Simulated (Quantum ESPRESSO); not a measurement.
# Collinear magnetic orders of FeP with Quantum ESPRESSO

A self-consistent run ends on one state, which hangs on the start. Several orders of FeP are started in Quantum ESPRESSO and their energies compared.

Main program and level: Quantum ESPRESSO 7.5; PBEsol; plane waves with GBRV 1.5 PBEsol potentials, no spin-orbit coupling.

**What experiment says.**

For FeP, orthorhombic MnP-type (earlier literature study), “Frustration model and spin excitations in the helimagnet FeP” (2022, arxiv:2201.10358) quotes earlier work: moment (ordered moment per Fe in double-helix state) about 0.4 μB [literature value quoted in the introduction; moment in the double-helix state].

**1. The starting structure**

It takes space group Pnma (No. 62, orthorhombic). Conventional cell: a = 5.187 Å, b = 3.093 Å, c = 5.793 Å, α = 90.00°, β = 90.00°, γ = 90.00°. Fe has 6 P at 2.26 to 2.35 Å nearest. Nearest to P lie 6 Fe at 2.26 to 2.35 Å. Farther neighbours are not listed.

The cell comes from the Crystallography Open Database.

**2. Run 1, typed as ferro ++++**

The signs are those of the starting moments on the seeded atoms, the atoms that are given a moment.

Contents of pw.in:

```
&CONTROL
  calculation = 'scf'
  prefix = 'pwscf'
  outdir = './tmp'
  pseudo_dir = './pseudo'
  disk_io = 'nowf'
/
&SYSTEM
  ibrav = 0
  celldm(1) = 8
  nat = 8
  ntyp = 2
  ecutwfc = 40
  ecutrho = 280
  nbnd = 60
  occupations = 'smearing'
  smearing = 'fd'
  degauss = 0.00734986
  nspin = 2
  starting_magnetization(1) = 0.175
  starting_magnetization(2) = 0
/
&ELECTRONS
  conv_thr = 1.6d-08
  electron_maxstep = 150
  mixing_beta = 0.3
/
ATOMIC_SPECIES
Fe     55.8450 fe_pbesol_v1.5.uspp.F.UPF
P      30.9738 p_pbesol_v1.5.uspp.F.UPF
CELL_PARAMETERS alat
   1.2252511760542    0.0000000000000    0.0000000000000
   0.0000000000000    0.7306153629334    0.0000000000000
   0.0000000000000    0.0000000000000    1.3683979299946
ATOMIC_POSITIONS crystal
Fe      0.9950000000    0.7500000000    0.2000000000
Fe      0.0050000000    0.2500000000    0.8000000000
Fe      0.5050000000    0.2500000000    0.7000000000
Fe      0.4950000000    0.7500000000    0.3000000000
P       0.8100000000    0.7500000000    0.5700000000
P       0.1900000000    0.2500000000    0.4300000000
P       0.6900000000    0.2500000000    0.0700000000
P       0.3100000000    0.7500000000    0.9300000000
K_POINTS automatic
8 8 8 0 0 0
```

The run is started by

```sh
$ OMP_NUM_THREADS=1 mpirun -n 4 pw.x -nk 4 -in pw.in > pw.out
```

Output:

```text
Program PWSCF v.7.5 starts

     Message from routine setup:
     using ibrav=0 with symmetry is DISCOURAGED, use correct ibrav instead

     K-points division:     npool     =       4
     Subspace diagonalization in iterative solution of the eigenvalue problem:

     G-vector sticks info
     --------------------
     sticks:   dense  smooth     PW     G-vecs:    dense   smooth      PW
     Sum        1283     725    225                49609    21437    3665

     Using Slab Decomposition

     bravais-lattice index     =            0
     lattice parameter (alat)  =       8.0000  a.u.
     unit-cell volume          =     627.1859 (a.u.)^3
     number of atoms/cell      =            8
     number of atomic types    =            2
     number of electrons       =        84.00
     number of Kohn-Sham states=           60
     kinetic-energy cutoff     =      40.0000  Ry
     charge density cutoff     =     280.0000  Ry
     scf convergence threshold =      1.6E-08
     mixing beta               =       0.3000
     number of iterations used =            8  plain     mixing
     Exchange-correlation= SLA  PW   PSX  PSC
                           (   1   4  10   8   0   0   0)

     celldm(1)=   8.000000  celldm(2)=   0.000000  celldm(3)=   0.000000
     celldm(4)=   0.000000  celldm(5)=   0.000000  celldm(6)=   0.000000

     crystal axes: (cart. coord. in units of alat)
               a(1) = (   1.225251   0.000000   0.000000 )
               a(2) = (   0.000000   0.730615   0.000000 )
               a(3) = (   0.000000   0.000000   1.368398 )

     reciprocal axes: (cart. coord. in units 2 pi/alat)
               b(1) = (  0.816159  0.000000  0.000000 )
               b(2) = (  0.000000  1.368709  0.000000 )
               b(3) = (  0.000000  0.000000  0.730782 )

     PseudoPot. # 1 for Fe read from file:
     fe_pbesol_v1.5.uspp.F.UPF
     Pseudo is Ultrasoft + core correction, Zval = 16.0
     Generated by new atomic code, or converted to UPF format
     Using radial grid of  861 points,  6 beta functions with:
                l(1) =   0
                l(2) =   0
                l(3) =   1
                l(4) =   1
                l(5) =   2
                l(6) =   2
     Q(r) pseudized with  8 coefficients,  rinner =    1.000   1.000   1.000
                                                       1.000   1.000

     PseudoPot. # 2 for P  read from file:
     p_pbesol_v1.5.uspp.F.UPF
     Pseudo is Ultrasoft + core correction, Zval =  5.0
     Generated by new atomic code, or converted to UPF format
     Using radial grid of  903 points,  6 beta functions with:
                l(1) =   0
                l(2) =   0
                l(3) =   1
                l(4) =   1
                l(5) =   2
                l(6) =   2
     Q(r) pseudized with  8 coefficients,  rinner =    1.300   1.300   1.300
                                                       1.300   1.300

     atomic species   valence    mass     pseudopotential
     Fe               16.00    55.84500     Fe( 1.00)
     P                 5.00    30.97380     P ( 1.00)

     Starting magnetic structure
     atomic species   magnetization
     Fe              0.175
     P               0.000

      8 Sym. Ops., with inversion, found ( 6 have fractional translation)

   Cartesian axes

     site n.     atom                  positions (alat units)
         1        Fe     tau(   1) = (   1.2191249   0.5479615   0.2736796  )
         2        Fe     tau(   2) = (   0.0061263   0.1826538   1.0947183  )
         3        Fe     tau(   3) = (   0.6187518   0.1826538   0.9578786  )
         4        Fe     tau(   4) = (   0.6064993   0.5479615   0.4105194  )
         5        P      tau(   5) = (   0.9924535   0.5479615   0.7799868  )
         6        P      tau(   6) = (   0.2327977   0.1826538   0.5884111  )
         7        P      tau(   7) = (   0.8454233   0.1826538   0.0957879  )
         8        P      tau(   8) = (   0.3798279   0.5479615   1.2726101  )

     number of k points=   125  Fermi-Dirac smearing, width (Ry)=  0.0073

     Number of k-points >= 100: set verbosity='high' to print them.

     Dense  grid:    49609 G-vectors     FFT dimensions: (  54,  32,  60)

     Smooth grid:    21437 G-vectors     FFT dimensions: (  40,  24,  48)

     Check: negative core charge=   -0.000036
     Generating pointlists ...
     new r_m :   0.2204 (alat units)  1.7632 (a.u.) for type    1
     new r_m :   0.2204 (alat units)  1.7632 (a.u.) for type    2

     Initial potential from superposition of free atoms

     starting charge      79.9994, renormalised to      84.0000
     Starting wfcs are   68 randomized atomic wfcs

     Self-consistent Calculation

     iteration #  1     ecut=    40.00 Ry     beta= 0.30
     Davidson diagonalization with overlap
     ethr =  1.00E-02,  avg # of iterations =  4.8

     total energy              =   -1060.98577393 Ry
     estimated scf accuracy    <       6.87695691 Ry

     total magnetization       =     6.00 Bohr mag/cell
     absolute magnetization    =     7.14 Bohr mag/cell

     iteration #  2     ecut=    40.00 Ry     beta= 0.30
     Davidson diagonalization with overlap
     ethr =  8.19E-03,  avg # of iterations =  2.1

     total energy              =   -1062.21923205 Ry
     estimated scf accuracy    <       7.29434218 Ry

     total magnetization       =     3.21 Bohr mag/cell
     absolute magnetization    =     4.79 Bohr mag/cell

     iteration #  3     ecut=    40.00 Ry     beta= 0.30
     Davidson diagonalization with overlap
     ethr =  8.19E-03,  avg # of iterations =  1.0

     total energy              =   -1063.03702088 Ry
     estimated scf accuracy    <       0.17973503 Ry

     total magnetization       =     4.90 Bohr mag/cell
     absolute magnetization    =     6.37 Bohr mag/cell

     [... further iterations left out ...]

     iteration # 13     ecut=    40.00 Ry     beta= 0.30
     Davidson diagonalization with overlap
     ethr =  2.06E-08,  avg # of iterations =  2.5

     total energy              =   -1063.12720572 Ry
     estimated scf accuracy    <       0.00000168 Ry

     total magnetization       =     1.55 Bohr mag/cell
     absolute magnetization    =     1.91 Bohr mag/cell

     iteration # 14     ecut=    40.00 Ry     beta= 0.30
     Davidson diagonalization with overlap
     ethr =  2.00E-09,  avg # of iterations =  3.2

     total energy              =   -1063.12720693 Ry
     estimated scf accuracy    <       0.00000023 Ry

     total magnetization       =     1.55 Bohr mag/cell
     absolute magnetization    =     1.91 Bohr mag/cell

     iteration # 15     ecut=    40.00 Ry     beta= 0.30
     Davidson diagonalization with overlap
     ethr =  2.74E-10,  avg # of iterations =  2.5

     total energy              =   -1063.12720714 Ry
     estimated scf accuracy    <       0.00000010 Ry

     total magnetization       =     1.55 Bohr mag/cell
     absolute magnetization    =     1.91 Bohr mag/cell

     iteration # 16     ecut=    40.00 Ry     beta= 0.30
     Davidson diagonalization with overlap
     ethr =  1.23E-10,  avg # of iterations =  1.8

     Magnetic moment per site  (integrated on atomic sphere of radius R)
     atom   1 (R=0.220)  charge= 14.0815  magn=  0.4159
     atom   2 (R=0.220)  charge= 14.0815  magn=  0.4159
     atom   3 (R=0.220)  charge= 14.0815  magn=  0.4159
     atom   4 (R=0.220)  charge= 14.0815  magn=  0.4159
     atom   5 (R=0.220)  charge=  2.6250  magn= -0.0226
     atom   6 (R=0.220)  charge=  2.6250  magn= -0.0226
     atom   7 (R=0.220)  charge=  2.6250  magn= -0.0226
     atom   8 (R=0.220)  charge=  2.6250  magn= -0.0226

     End of self-consistent calculation

     Number of k-points >= 100: set verbosity='high' to print the bands.

     the Fermi energy is    15.9432 ev

!    total energy              =   -1063.12720719 Ry
     estimated scf accuracy    <       0.00000001 Ry
     smearing contrib. (-TS)   =      -0.01227857 Ry
     internal energy E=F+TS    =   -1063.11492863 Ry

     The total energy is F=E-TS. E is the sum of the following terms:
     one-electron contribution =    -593.13896295 Ry
     hartree contribution      =     345.09026113 Ry
     xc contribution           =    -139.85417120 Ry
     ewald contribution        =    -675.21205561 Ry

     total magnetization       =     1.55 Bohr mag/cell
     absolute magnetization    =     1.91 Bohr mag/cell

     convergence has been achieved in  16 iterations

=------------------------------------------------------------------------------=
   JOB DONE.
=------------------------------------------------------------------------------=
```

The job ended after 3.6 min (4 MPI ranks of Intel Xeon Platinum 8488C (Sapphire Rapids), shared host; peak memory 1 GiB; 14 min of CPU time).

Spin moment in the atom's sphere by atom:

```csv
atom,spin moment in the atom's sphere (μB)
Fe1,0.416
Fe2,0.416
Fe3,0.416
Fe4,0.416
P5,-0.023
P6,-0.023
P7,-0.023
P8,-0.023
```

This step gave:

```
smearing term TS       : 0.1671 eV
magnetization          : 1.546 μB
absolute magnetization : 1.909 μB
final state            : ferromagnetic
```

**3. Run 2, typed as antiferro ++−−**

Contents of pw.in:

```
&CONTROL
  calculation = 'scf'
  prefix = 'pwscf'
  outdir = './tmp'
  pseudo_dir = './pseudo'
  disk_io = 'nowf'
/
&SYSTEM
  ibrav = 0
  celldm(1) = 8
  nat = 8
  ntyp = 3
  ecutwfc = 40
  ecutrho = 280
  nbnd = 55
  occupations = 'smearing'
  smearing = 'fd'
  degauss = 0.00734986
  nspin = 2
  starting_magnetization(1) = 0.175
  starting_magnetization(2) = -0.175
  starting_magnetization(3) = 0
/
&ELECTRONS
  conv_thr = 1.6d-08
  electron_maxstep = 150
  mixing_beta = 0.3
/
ATOMIC_SPECIES
Fe1    55.8450 fe_pbesol_v1.5.uspp.F.UPF
Fe2    55.8450 fe_pbesol_v1.5.uspp.F.UPF
P      30.9738 p_pbesol_v1.5.uspp.F.UPF
CELL_PARAMETERS alat
   1.2252511760542    0.0000000000000    0.0000000000000
   0.0000000000000    0.7306153629334    0.0000000000000
   0.0000000000000    0.0000000000000    1.3683979299946
ATOMIC_POSITIONS crystal
Fe1     0.9950000000    0.7500000000    0.2000000000
Fe1     0.0050000000    0.2500000000    0.8000000000
Fe2     0.5050000000    0.2500000000    0.7000000000
Fe2     0.4950000000    0.7500000000    0.3000000000
P       0.8100000000    0.7500000000    0.5700000000
P       0.1900000000    0.2500000000    0.4300000000
P       0.6900000000    0.2500000000    0.0700000000
P       0.3100000000    0.7500000000    0.9300000000
K_POINTS automatic
8 8 8 0 0 0
```

Output:

```text
[banner, memory and clock lines left out]
Program PWSCF v.7.5 starts

     Message from routine setup:
     using ibrav=0 with symmetry is DISCOURAGED, use correct ibrav instead

     bravais-lattice index     =            0
     lattice parameter (alat)  =       8.0000  a.u.
     unit-cell volume          =     627.1859 (a.u.)^3
     number of atoms/cell      =            8
     number of atomic types    =            3
     number of electrons       =        84.00
     number of Kohn-Sham states=           55
     kinetic-energy cutoff     =      40.0000  Ry
     charge density cutoff     =     280.0000  Ry
     scf convergence threshold =      1.6E-08
     mixing beta               =       0.3000
     number of iterations used =            8  plain     mixing
     Exchange-correlation= SLA  PW   PSX  PSC
                           (   1   4  10   8   0   0   0)

     celldm(1)=   8.000000  celldm(2)=   0.000000  celldm(3)=   0.000000
     celldm(4)=   0.000000  celldm(5)=   0.000000  celldm(6)=   0.000000

     crystal axes: (cart. coord. in units of alat)
               a(1) = (   1.225251   0.000000   0.000000 )
               a(2) = (   0.000000   0.730615   0.000000 )
               a(3) = (   0.000000   0.000000   1.368398 )

     reciprocal axes: (cart. coord. in units 2 pi/alat)
               b(1) = (  0.816159  0.000000  0.000000 )
               b(2) = (  0.000000  1.368709  0.000000 )
               b(3) = (  0.000000  0.000000  0.730782 )

     PseudoPot. # 1 for Fe read from file:
     fe_pbesol_v1.5.uspp.F.UPF
     Pseudo is Ultrasoft + core correction, Zval = 16.0

     PseudoPot. # 2 for Fe read from file:
     fe_pbesol_v1.5.uspp.F.UPF
     Pseudo is Ultrasoft + core correction, Zval = 16.0

     PseudoPot. # 3 for P  read from file:
     p_pbesol_v1.5.uspp.F.UPF
     Pseudo is Ultrasoft + core correction, Zval =  5.0

     atomic species   valence    mass     pseudopotential
     Fe1              16.00    55.84500     Fe( 1.00)
     Fe2              16.00    55.84500     Fe( 1.00)
     P                 5.00    30.97380     P ( 1.00)

     Starting magnetic structure
     atomic species   magnetization
     Fe1             0.175
     Fe2            -0.175
     P               0.000

      4 Sym. Ops., with inversion, found ( 2 have fractional translation)

   Cartesian axes

     site n.     atom                  positions (alat units)
         1        Fe1    tau(   1) = (   1.2191249   0.5479615   0.2736796  )
         2        Fe1    tau(   2) = (   0.0061263   0.1826538   1.0947183  )
         3        Fe2    tau(   3) = (   0.6187518   0.1826538   0.9578786  )
         4        Fe2    tau(   4) = (   0.6064993   0.5479615   0.4105194  )
         5        P      tau(   5) = (   0.9924535   0.5479615   0.7799868  )
         6        P      tau(   6) = (   0.2327977   0.1826538   0.5884111  )
         7        P      tau(   7) = (   0.8454233   0.1826538   0.0957879  )
         8        P      tau(   8) = (   0.3798279   0.5479615   1.2726101  )

     number of k points=   170  Fermi-Dirac smearing, width (Ry)=  0.0073

     Number of k-points >= 100: set verbosity='high' to print them.

     Dense  grid:    49609 G-vectors     FFT dimensions: (  54,  32,  60)

     Smooth grid:    21437 G-vectors     FFT dimensions: (  40,  24,  45)

     Check: negative core charge=   -0.000036
     Generating pointlists ...
     new r_m :   0.2204 (alat units)  1.7632 (a.u.) for type    1
     new r_m :   0.2204 (alat units)  1.7632 (a.u.) for type    2
     new r_m :   0.2204 (alat units)  1.7632 (a.u.) for type    3

     Initial potential from superposition of free atoms

     starting charge      79.9994, renormalised to      84.0000
     Starting wfcs are   68 randomized atomic wfcs

     Self-consistent Calculation

     iteration #  1     ecut=    40.00 Ry     beta= 0.30
     Davidson diagonalization with overlap
     ethr =  1.00E-02,  avg # of iterations =  4.4

     total energy              =   -1060.99030396 Ry
     estimated scf accuracy    <       6.92280430 Ry

     total magnetization       =     0.00 Bohr mag/cell
     absolute magnetization    =     7.48 Bohr mag/cell

     iteration #  2     ecut=    40.00 Ry     beta= 0.30
     Davidson diagonalization with overlap
     ethr =  8.24E-03,  avg # of iterations =  2.7

     total energy              =   -1062.31028065 Ry
     estimated scf accuracy    <       6.80083625 Ry

     total magnetization       =    -0.00 Bohr mag/cell
     absolute magnetization    =     4.86 Bohr mag/cell

     [... further iterations left out ...]

     iteration # 17     ecut=    40.00 Ry     beta= 0.30
     Davidson diagonalization with overlap
     ethr =  1.31E-10,  avg # of iterations =  1.1

     total energy              =   -1063.12972606 Ry
     estimated scf accuracy    <       0.00000003 Ry

     total magnetization       =    -0.00 Bohr mag/cell
     absolute magnetization    =     2.70 Bohr mag/cell

     iteration # 18     ecut=    40.00 Ry     beta= 0.30
     Davidson diagonalization with overlap
     ethr =  4.12E-11,  avg # of iterations =  2.4

     Magnetic moment per site  (integrated on atomic sphere of radius R)
     atom   1 (R=0.220)  charge= 14.0800  magn=  0.6041
     atom   2 (R=0.220)  charge= 14.0800  magn=  0.6041
     atom   3 (R=0.220)  charge= 14.0800  magn= -0.6042
     atom   4 (R=0.220)  charge= 14.0800  magn= -0.6042
     atom   5 (R=0.220)  charge=  2.6263  magn= -0.0044
     atom   6 (R=0.220)  charge=  2.6263  magn= -0.0044
     atom   7 (R=0.220)  charge=  2.6263  magn=  0.0044
     atom   8 (R=0.220)  charge=  2.6263  magn=  0.0044

     End of self-consistent calculation

     Number of k-points >= 100: set verbosity='high' to print the bands.

     the Fermi energy is    15.9607 ev

!    total energy              =   -1063.12972607 Ry
     estimated scf accuracy    <          3.4E-09 Ry
     smearing contrib. (-TS)   =      -0.01001135 Ry
     internal energy E=F+TS    =   -1063.11971472 Ry

     The total energy is F=E-TS. E is the sum of the following terms:
     one-electron contribution =    -593.09393191 Ry
     hartree contribution      =     345.05931050 Ry
     xc contribution           =    -139.87303770 Ry
     ewald contribution        =    -675.21205561 Ry

     total magnetization       =    -0.00 Bohr mag/cell
     absolute magnetization    =     2.70 Bohr mag/cell

     convergence has been achieved in  18 iterations
```

Wall time 4.8 min (4 MPI ranks); peak memory 1.3 GiB.

Spin moment in the atom's sphere by atom:

```csv
atom,spin moment in the atom's sphere (μB)
Fe1,0.604
Fe2,0.604
Fe3,-0.604
Fe4,-0.604
P5,-0.004
P6,-0.004
P7,0.004
P8,0.004
```

Numbers from this step:

- smearing term TS: 0.1362 eV
- magnetization: 0 μB
- absolute magnetization: 2.7 μB
- final state: antiferromagnetic

(Part 1 of 2 ends here.)

[Logs and program files are shortened in this print: banners, set-up blocks, solver, clock and traceback lines can be left out without a mark of their own.]

[Logs are printed without paths, hosts, clocks, repeated set-up lines and the standing remarks that a program may print on its own settings, such as how far it seeks lower states.]

[Hosts, paths, dates, database ids (printed as entryN), source tags and the programs' standing remarks are cut or masked in the printed files.]

[Where a cell is said to come from a database of computed structures, the database is the Materials Project.]
